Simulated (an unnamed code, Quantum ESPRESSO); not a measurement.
## HoAu (Pm-3m): what goes wrong in a phonon run

Wanted: the program's answer to mistakes in the inputs for HoAu (Pm-3m).

Program: Quantum ESPRESSO 7.5. Level of theory: DFT PBEsol, scalar-relativistic, plane waves, PseudoDojo norm-conserving, 4f in core pseudopotentials. Results are calculated unless marked as measured.

This is a report of a sequence of runs, with most program output left out.

### 1. The structure

It takes space group Pm-3m (No. 221, cubic). The conventional cell has a = 3.520 Å, b = 3.520 Å, c = 3.520 Å, α = 90.00°, β = 90.00°, γ = 90.00°. Ho has 8 Au at 3.05 Å nearest. Nearest to Au lie 8 Ho at 3.05 Å. Farther neighbours are not listed.

### 2. Ground state

Perturbation theory inherits every error of the wavefunctions, so the threshold is set near the limit of the arithmetic. Occupations are smeared.

scf.in

```
 &control
    calculation='scf',
    prefix='x',
    outdir='./tmp',
    pseudo_dir='./pseudo',
    tprnfor=.true.,
    tstress=.true.,
 /
 &system
    ibrav=0,
    nat=2,
    ntyp=2,
    ecutwfc=64.0,
    input_dft='pbesol',
    occupations='smearing',
    smearing='mv',
    degauss=0.02,
 /
 &electrons
    conv_thr=1.0d-12,
    mixing_beta=0.7,
    electron_maxstep=100,
 /
ATOMIC_SPECIES
 Ho    164.9303  Ho.upf
 Au    196.9666  Au.upf
CELL_PARAMETERS angstrom
     3.519703586    0.000000000    0.000000000
     0.000000000    3.519703586    0.000000000
     0.000000000    0.000000000    3.519703586
ATOMIC_POSITIONS crystal
 Ho     0.500000000   0.500000000   0.500000000
 Au     0.000000000   0.000000000   0.000000000
K_POINTS automatic
 10 10 10 0 0 0
```

Command:

```console
OMP_NUM_THREADS=1 mpirun -n 4 pw.x -nk 4 -in scf.in > scf.out
```

Wall time 11 s (4 MPI ranks of Intel Xeon 6975P-C (Granite Rapids), shared host).

This step gave:

* volume per atom: 21.80 Å³
* pressure: -0.124 GPa
* gap on the k-mesh: 0 eV

The cell stands at -0.12 GPa, close enough for phonons.

### 3. Linear response at Γ

At q = 0 one unit cell holds all displacements; symmetry groups them into irreducible representations that are solved one by one. With smeared occupations no response to a homogeneous field can be asked.

ph.in

```
phonons
 &inputph
    prefix='x',
    outdir='./tmp',
    fildyn='g.dyn',
    tr2_ph=1.0d-18,
    alpha_mix(1)=0.4,
    nmix_ph=8,
 /
0.000000000 0.000000000 0.000000000
```

Command:

```console
OMP_NUM_THREADS=1 mpirun -n 4 ph.x -nk 4 -in ph.in > ph.out
```

Wall time 97 s (4 MPI ranks); 6.4 min of CPU time.

Numbers from this step:

```
largest acoustic frequency at the zone centre before the sum rule : -6.01 cm⁻¹
highest optical zone-centre mode (no LO-TO term)                  : 87.23 cm⁻¹
lowest optical zone-centre mode                                   : 87.23 cm⁻¹
```

The acoustic modes at Γ come out as far as 6.0 cm⁻¹ from zero, where they should vanish, a small numerical error.

### 4. Linear response at Γ: a prefix that no ground state has

It starts from a fresh copy of the ground state of step 2.

ph.in

```
phonons
 &inputph
    prefix='y',
    outdir='./tmp',
    fildyn='b.dyn',
    tr2_ph=1.0d-18,
    alpha_mix(1)=0.4,
    nmix_ph=8,
 /
0.000000000 0.000000000 0.000000000
```

Run time: 0.74 s. Hardware: 4 MPI ranks.

The program refused the input: “Error in routine read_xml_file (1): fatal error reading xml file”.

The fault: a prefix that no ground state has.

prefix and outdir have to be those of the pw.x run.

### 5. Outcome

```yaml
a_prefix_that_no_ground_state_has_ph_x: refused: Error in routine read_xml_file (1): fatal error reading xml file
```

What this shows: An error message ends the chain for a prefix that no ground state has.

[Host names and launcher messages were left out of these logs when they were recorded.]

[Logs are printed without paths, hosts, clocks, repeated set-up lines and the standing remarks that a program may print on its own settings, such as how far it seeks lower states.]

[Hosts, paths, dates, database ids (printed as entryN), source tags and the programs' standing remarks are cut or masked in the printed files.]
